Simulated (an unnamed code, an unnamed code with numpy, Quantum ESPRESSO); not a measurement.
# BaO2: band edges in two programs, part 4 of 5

Aim: do two plane-wave programs agree on the gap, masses and deformation potentials of BaO2?

Quantum ESPRESSO 7.5 and the unnamed code; DFT LDA, scalar-relativistic, plane waves, GBRV ultrasoft pseudopotentials (the session's first sound run).

So far, hole density-of-states mass at 300 K (m_e): step 5 (transport from the interpolated bands, Quantum ESPRESSO) 1.68.

## 8. Modes, infrared intensities and the static constant, Quantum ESPRESSO

The dynamical matrix is diagonalised with the sum rule, and the modes' dipoles give the ionic part of the static constant.

File dynmat.in:

```
 &input
    fildyn='g.dyn',
    asr='simple',
    fileig='dynmat.eig',
    lperm=.true.,
 /
```

Launch:

```console
dynmat.x -in dynmat.in > dynmat.out
```

Numbers of over 12 decimals in the logs are rounded to 6 here.

The program printed:

```text
[banner, memory and clock lines left out]
Program DYNMAT v.7.5

     Reading Dynamical Matrix from file g.dyn
     ...Force constants read
     ...epsilon and Z* read
     A direction for q was not specified:TO-LO splitting will be absent

     Polarizability (A^3 units)
     multiply by 0.484824 for Clausius-Mossotti correction
        12.221633    0.000000    0.000000
        -0.000000   11.389848    0.000000
         0.000000    0.000000   11.466880

     IR activities are in (D/A)^2/amu units

# mode   [cm-1]    [THz]      IR
    1     -0.00   -0.0000    0.0000
    2      0.00    0.0000    0.0000
    3      0.00    0.0000    0.0000
    4     61.16    1.8334    4.9235
    5    182.28    5.4648    8.7158
    6    183.15    5.4908    0.0000
    7    214.49    6.4303    9.9275
    8    266.16    7.9794    0.0000
    9    876.29   26.2705    0.0000

Electronic dielectric permittivity tensor (relative, adimensional)
         4.331993    0.000000    0.000000
        -0.000000    4.105223    0.000000
         0.000000    0.000000    4.126224

 ... with zone-center polar mode contributions
        14.316794    0.000000    0.000000
         0.000000   65.017102   -0.000000
         0.000000   -0.000000   16.263558

0    -0.000000   0.000000   )
 (  0.000000   0.000000     0.000000   0.000000    -0.707107   0.000000   )
 (  0.000000   0.000000     0.000000   0.000000     0.707107   0.000000   )
     freq (    9) =      26.270525 [THz] =     876.290391 [cm-1]
 ( -0.000000   0.000000     0.000000   0.000000     0.000000   0.000000   )
 (  0.000000   0.000000     0.707107   0.000000     0.000000   0.000000   )
 (  0.000000   0.000000    -0.707107   0.000000     0.000000   0.000000   )
 **************************************************************************
```

Unit eigenvectors of the mass-weighted matrix after the sum rule; no LO-TO term. The modes at Γ (shares of kinetic energy by element, %):

```
mode  frequency (cm⁻¹)  symmetry  Ba %  O %
   1               0.0    B_1u I    81   19
   2               0.0    B_3u I    81   19
   3               0.0    B_2u I    81   19
   4              61.2    B_3u I    19   81
   5             182.3    B_1u I    19   81
   6             183.2    B_1g R     0  100
   7             214.5    B_2u I    19   81
   8             266.2    B_2g R     0  100
   9             876.3     A_g R     0  100
```

Each mode apart, no LO-TO term. Infrared lines, with heights relative to the strongest:

| position (cm⁻¹) | label | IR intensity, relative |
| --- | --- | --- |
| 61 | B_3u I | 50 |
| 182 | B_1u I | 88 |
| 183 | B_1g R | 0.0 |
| 214 | B_2u I | 100 |
| 266 | B_2g R | 0.0 |
| 876 | A_g R | 0.0 |

ε₀ (ions relaxed, fixed cell):

```
14.32  0.00  0.00
 0.00 65.02  0.00
 0.00  0.00 16.26
```

The highest mode in this list at Γ, 876.3 cm⁻¹, is mostly motion of O (100 % of the kinetic energy). The strongest infrared line lies at 214 cm⁻¹ (B_2u I), followed by 182 (B_1u I) and 61 (B_3u I).

## 9. Bands over the whole zone, the unnamed code

This step: DFT LDA, scalar-relativistic, plane waves, PAW; PAW set soft_1 (unnamed code).

File input.yaml:

```yaml
crystal:
  lattice:
    - [1.954274262, -3.408227219, 0.0]
    - [1.954274262, 3.408227219, 0.0]
    - [0.0, 0.0, 3.460118279]
  atoms:
    - { symbol: Ba, position: [0.0, 0.0, 0.0] }
    - { symbol: O, position: [0.3924562286, 0.6075437714, 0.5] }
    - { symbol: O, position: [0.6075437714, 0.3924562286, 0.5] }
kpoints:
  mp_grid: { grid: [8, 8, 8] }
  band_path:
    path:
      - [[0.0, 0.0, 0.0], [-0.5, 0.5, 0.0], [-0.33219662, 0.66780338, 0.0]]
      - [[0.33219662, 0.33219662, 0.0], [0.0, 0.0, 0.0], [0.0, 0.0, 0.5], [0.33219662, 0.33219662, 0.5]]
      - [[-0.33219662, 0.66780338, 0.5], [-0.5, 0.5, 0.5], [-0.5, 0.5, 0.0]]
      - [[0.0, 0.0, 0.0], [0.0, 0.5, 0.0], [0.0, 0.5, 0.5], [0.0, 0.0, 0.5], [-0.5, 0.5, 0.5]]
    npoints: 8
hamiltonian:
  xc: lda
  pseudopotentials: { kind: paw, paw: { folder: soft_1 }, xc_functional: pbe }
scf:
  occupations: { method: gaussian, width: 0.01 }
  n_extra_bands: 9
output:
  eigenvalues: true
  boltztrap: { nscf_kmesh: [12, 12, 12] }
checkpoint:
  read: start.run
  write: ck
  compress: false
  write_wavefunctions: false
  write_every: 100000
```

Launch:

```console
dft run input.yaml --threads 4 --pin off --max-ram 9216MiB --backend cpu --events-out ev --progress --plain --runs-dir out
```

The program printed:

```text
scf.n_extra_bands = 9 over 11 filled bands (N_el = 22.0): the run solves 20 bands
Engine: dft, aarch64-unknown-linux-gnu
Pseudopotentials: kind: paw
Pseudopotential: Ba, paw, valence charge 10, recommended cutoff 420 eV (normal), soft_1/Ba.paw
Pseudopotential: O, paw, valence charge 6, recommended cutoff 420 eV (normal), soft_1/O.paw
Functional definition: SPW92
  exchange = slater_x
  correlation = pw_c
[...]
--- Band table (eV; the first three rows and the last of 105) ---
  k-point 0: bands = [... 7 lower, 5.8259, 6.3141, 7.7137, 9.4753, 11.2614, 14.4032, 14.4809, 15.6437, ... 5 higher]
  k-point 1: bands = [... 7 lower, 5.5391, 6.0643, 7.7781, 9.3598, 11.7662, 14.2959, 14.4335, 15.8652, ... 5 higher]
  k-point 2: bands = [... 7 lower, 4.9113, 5.4749, 7.9420, 9.1029, 12.8311, 13.7916, 14.5961, 15.2754, ... 5 higher]
  k-point 104: bands = [... 7 lower, 4.2346, 4.7224, 8.8347, 9.6167, 12.1660, 16.1039, 16.1073, 18.1781, ... 5 higher]
[key lines of the parts left out:]
SCF converged after 7 iterations
Free energy (F): -6890.754473 eV
Fermi energy:    10.439061 eV
```

Wall time 3.2 s (4 threads); peak memory 0.37 GiB.

This step gave:

- free energy: -6890.7545 eV
- energy per atom: -2296.9182 eV
- volume per atom: 15.36 Å³/atom
- gap on the ground-state mesh: 1.645 eV
- direct gap on the ground-state mesh: 1.786 eV

Electronic bands along the path, in eV, zero at the Fermi level of the run; v1 is the highest filled band, c1 the lowest empty one:

```
     point     v4     v3     v2     v1    c1    c2    c3    c4
         Γ  -4.61  -4.12  -2.73  -0.96  0.82  3.96  4.04  5.21
   halfway  -4.65  -4.48  -1.81  -1.42  1.10  2.72  4.42  6.14
         Y  -4.69  -4.63  -1.94  -0.99  1.42  2.90  3.98  6.69
   halfway  -4.96  -4.90  -1.86  -1.03  1.86  3.01  4.42  6.26
        C0  -5.40  -5.33  -1.64  -1.15  2.96  3.27  4.66  5.01
jump to Σ0  -5.40  -5.33  -1.64  -1.15  2.96  3.27  4.66  5.01
   halfway  -5.35  -5.12  -1.91  -1.14  2.34  3.93  4.21  4.54
         Γ  -4.61  -4.12  -2.73  -0.96  0.82  3.96  4.04  5.21
   halfway  -5.53  -4.96  -2.50  -1.34  2.39  3.35  4.16  4.84
         Z  -6.36  -5.79  -2.23  -1.65  2.59  2.79  4.08  6.12
   halfway  -4.74  -4.41  -2.58  -2.39  3.30  3.58  5.38  6.19
        A0  -4.72  -4.64  -2.23  -2.01  2.93  5.61  6.27  6.29
jump to E0  -4.72  -4.64  -2.23  -2.01  2.93  5.61  6.27  6.29
   halfway  -5.67  -5.63  -1.81  -1.28  2.20  5.83  5.84  7.14
         T  -6.20  -5.72  -1.60  -0.82  1.73  5.67  5.67  7.74
   halfway  -5.62  -5.49  -1.84  -0.91  2.42  3.39  5.92  6.04
         Y  -4.69  -4.63  -1.94  -0.99  1.42  2.90  3.98  6.69
 jump to Γ  -4.61  -4.12  -2.73  -0.96  0.82  3.96  4.04  5.21
   halfway  -5.12  -4.95  -2.01  -1.14  1.88  2.86  4.57  5.88
         S  -5.84  -5.63  -1.31  -1.20  1.83  3.12  4.92  6.63
   halfway  -4.88  -4.78  -2.22  -1.59  2.77  4.14  5.96  6.04
         R  -4.16  -4.11  -2.88  -1.97  3.50  4.63  5.57  5.87
   halfway  -5.17  -4.97  -2.34  -2.22  3.33  3.75  5.32  5.77
         Z  -6.36  -5.79  -2.23  -1.65  2.59  2.79  4.08  6.12
   halfway  -6.22  -6.15  -1.88  -1.49  3.55  4.20  4.94  5.33
         T  -6.20  -5.72  -1.60  -0.82  1.73  5.67  5.67  7.74
```

The electronic bands as a text plot (rows in eV, shown from -6.4 to 5.5 only; labels by their first letter):

```
    5.2 |++      +    ++++ +      +      +  +     +           ++
    4.7 |++     ++++++    +   ++ +     +  +  +++++   ++  +   ++
    4.2 |  +++ +   +++++ +++++  +       +   +      ++  ++ +++++
    3.8 |     +    ++  +++                 ++          +      +
    3.3 |+      +++       +    ++++          +  +++ +++ +++  +
    2.8 | ++++++ + +       ++++    +     +++  ++   +      +++
    2.3 |       +   +     +         +   +      +  +            +
    1.8 |      +     +   +           +++  +   + ++              +
    1.3 |  ++++       +                    + +
    0.8 |++            ++                   +
    0.3 |
   -0.2 |
   -0.7 |                             ***                       *
   -1.2 |*** **************          *   **********            *
   -1.7 |  *** ******      ***     *******     *  ***     *******
   -2.2 |     *      *     *****  **      ** **    * ********
   -2.7 |**           *****    ***          *       *****
   -3.2 |
   -3.6 |
   -4.1 |**            **       ***         *        ***
   -4.6 |*******     *****     *   *       ***     **  **
   -5.1 |       ** ***   **   **   *     **  **    *     *
   -5.6 |        ***      *****     *****      ****      ****   *
   -6.1 |                  ***       ***                  *******
         Γ    Y C|Σ    Γ    Z     A|E T   Y|Γ   S     R    Z    T
```

The path shows an indirect gap of 1.64 eV (valence top at T, conduction bottom at Γ). The least direct gap is 1.79 eV.

## 10. Effective masses, the unnamed code

input.yaml, the sections that differ from step 9:

```yaml
kpoints:
  mp_grid: { grid: [8, 8, 8] }
output:
  eigenvalues: true
  eigenstates:
    kpoints:
      - [0.0, 0.0, 0.0]
      - [0.002488259, 0.002488259, 0.0]
      - [-0.00433949, 0.00433949, 0.0]
      - [0.0, 0.0, 0.004405559]
      - [-0.001309018, 0.004827948, 0.0]
      - [0.004827948, -0.001309018, 0.0]
      - [0.001759465, 0.001759465, 0.003115201]
      - [0.001759465, 0.001759465, -0.003115201]
      [... 204 more points cut here ...]
# crystal, hamiltonian, scf, checkpoint: as in step 9
```

The program printed:

```text
[...]
Crystal: 3 atoms, lattice volume = 46.093 Å³
Basis set: ecut = 420 eV, 935 PW (Γ)
Bands: 20, of which v1, the nominal top of the filled ones, is band 11 counted from 1 (10 counted from 0)
Symmetry: 8 space group operations
[...]
k-points: 105 of 512
[...]
--- Band table (eV; the first three rows and the last of 105) ---
  k-point 0: bands = [... 7 lower, 5.8259, 6.3141, 7.7137, 9.4753, 11.2614, 14.4032, 14.4809, 15.6437, ... 5 higher]
  k-point 1: bands = [... 7 lower, 5.5391, 6.0643, 7.7781, 9.3598, 11.7662, 14.2959, 14.4335, 15.8652, ... 5 higher]
  k-point 2: bands = [... 7 lower, 4.9113, 5.4749, 7.9420, 9.1029, 12.8311, 13.7916, 14.5961, 15.2754, ... 5 higher]
  k-point 104: bands = [... 7 lower, 4.2346, 4.7224, 8.8347, 9.6167, 12.1660, 16.1039, 16.1073, 18.1781, ... 5 higher]
[key lines of the parts left out:]
SCF converged after 7 iterations
Free energy (F): -6890.754473 eV
Fermi energy:    10.439061 eV
```

Elapsed: 2.4 s, on 4 threads; peak memory 0.37 GiB; 8.8 s of CPU time.

This step gave:

* gap: 1.645 eV
* least direct gap at the extrema: 1.786 eV

Principal masses from central differences at 0.008 and 0.03 1/Å; none where several bands meet, where no mass tensor could be fitted or where the gap at the point is too small for a parabola. Band extrema:

```csv
band,point,k1,k2,k3,valleys in the zone,degeneracy,E - E_VBM (eV),direct gap there (eV),m1 (m_e),m2 (m_e),m3 (m_e),DOS mass of one valley (m_e),conductivity mass (m_e),non-parabolicity (1/eV)
conduction,Γ,0,0,0,1,1,1.645,1.786,0.365,0.595,1.02,0.606,0.556,-
conduction,T,-0.5,-0.5,-0.5,1,1,2.549,2.549,0.302,0.434,0.718,0.455,0.428,-
valence,T,-0.5,-0.5,-0.5,1,1,0,2.549,0.479,1.01,7.56,1.54,0.936,-
valence,Γ,0,0,0,1,1,-0.1414,1.786,1.57,1.59,6.51,2.53,2.11,-
```

Cartesian directions of the cell. Directional masses, by row:

| band | point | branch from the edge | offset from the edge (eV) | m along 100 (m_e) | m along 010 (m_e) | m along 001 (m_e) | m along 110 (m_e) | m along 101 (m_e) | m along 011 (m_e) | m along 111 (m_e) |
| --- | --- | --- | --- | --- | --- | --- | --- | --- | --- | --- |
| conduction | Γ | 1 | 0 | 0.595 | 1.03 | 0.365 | 0.752 | 0.452 | 0.538 | 0.556 |
| conduction | T | 1 | 0 | 0.459 | 0.307 | 0.786 | 0.355 | 0.52 | 0.424 | 0.422 |
| valence | T | 1 | 0 | 0.478 | 1.01 | 7.45 | 0.652 | 0.904 | 1.78 | 0.937 |
| valence | Γ | 1 | 0 | 6.5 | 1.59 | 1.57 | 2.55 | 2.53 | 1.58 | 2.11 |

The refined gap is 1.645 eV, within a few meV of the value on the ground-state mesh. Spin–orbit coupling is left out, and with these heavy atoms it can move the edges and change the masses.

## 11. Transport from the interpolated bands, the unnamed code

This step: DFT LDA, scalar-relativistic, plane waves, PAW; PAW set soft_1 (unnamed code with numpy post-processing).

Numbers from this step:

```
hole density-of-states mass at 300 K     : 1.86 m_e, all valleys
electron density-of-states mass at 300 K : 0.615 m_e, all valleys; rough where light
gap used                                 : 1.645 eV
```

Mean of the diagonal. Table of Seebeck coefficient by n-type doping:

| n-type doping (cm^-3) | 300 K (μV/K) | 600 K (μV/K) | 900 K (μV/K) |
| --- | --- | --- | --- |
| 1.0e17 | -628 | -722 | -782 |
| 1.0e18 | -430 | -524 | -587 |
| 3.0e18 | -337 | -429 | -493 |
| 1.0e19 | -237 | -327 | -390 |
| 3.0e19 | -154 | -238 | -299 |
| 1.0e20 | -81.5 | -150 | -206 |
| 3.0e20 | -46.7 | -95 | -137 |
| 1.0e21 | -30.3 | -56.8 | -80.5 |

Mean of the diagonal. Seebeck coefficient against p-type doping:

```csv
p-type doping (cm^-3),300 K (μV/K),600 K (μV/K),900 K (μV/K)
1.0e17,790,951,983
1.0e18,592,752,826
3.0e18,498,658,732
1.0e19,396,555,628
3.0e19,306,461,534
1.0e20,218,362,432
3.0e20,158,277,340
1.0e21,116,195,246
```

Settings: bands on 12×12×12 points, 1820 star functions (5 a point), sums on 70×70×70; no shift of the gap.

The thermal density-of-states mass of electrons, 0.61 mₑ, agrees with 0.61 mₑ from the curvature and the valley count.

## 12. Deformation potentials, the unnamed code

This step gave:

```yaml
modulus_for_uniform_scaling_voigt: 79.2 GPa
conduction_volume_potential: 1.726 eV, from the electrostatic potential at the nuclei
valence_volume_potential: 1.656 eV, from the electrostatic potential at the nuclei
longitudinal_constants: 194.5, 72.1, 194.2 GPa, along x, y and z of the run's Cartesian frame, ions relaxed
effective_acoustic_potentials: 1.89, 4.38 eV, electrons and holes, as the scattering model takes them: the volume part, with a shear part where a uniaxial potential or b and d were obtained; below cubic symmetry the r.m.s. over the strain directions that were run, each counted once
bulk_modulus: 44.8 GPa
volume_deformation_potential_of_the_gap: 0.07 eV, dE_gap/dlnV
pressure_coefficient_of_the_gap: -88.7 meV/GPa
```

[end of part 4 of 5]

[Launcher and loader lines and one remark on files are left out of these logs.]

[Logs are printed without paths, hosts, clocks, repeated set-up lines and the standing remarks that a program may print on its own settings, such as how far it seeks lower states.]

[Hosts, paths, dates, database ids (printed as entryN), source tags and the programs' standing remarks are cut or masked in the printed files.]
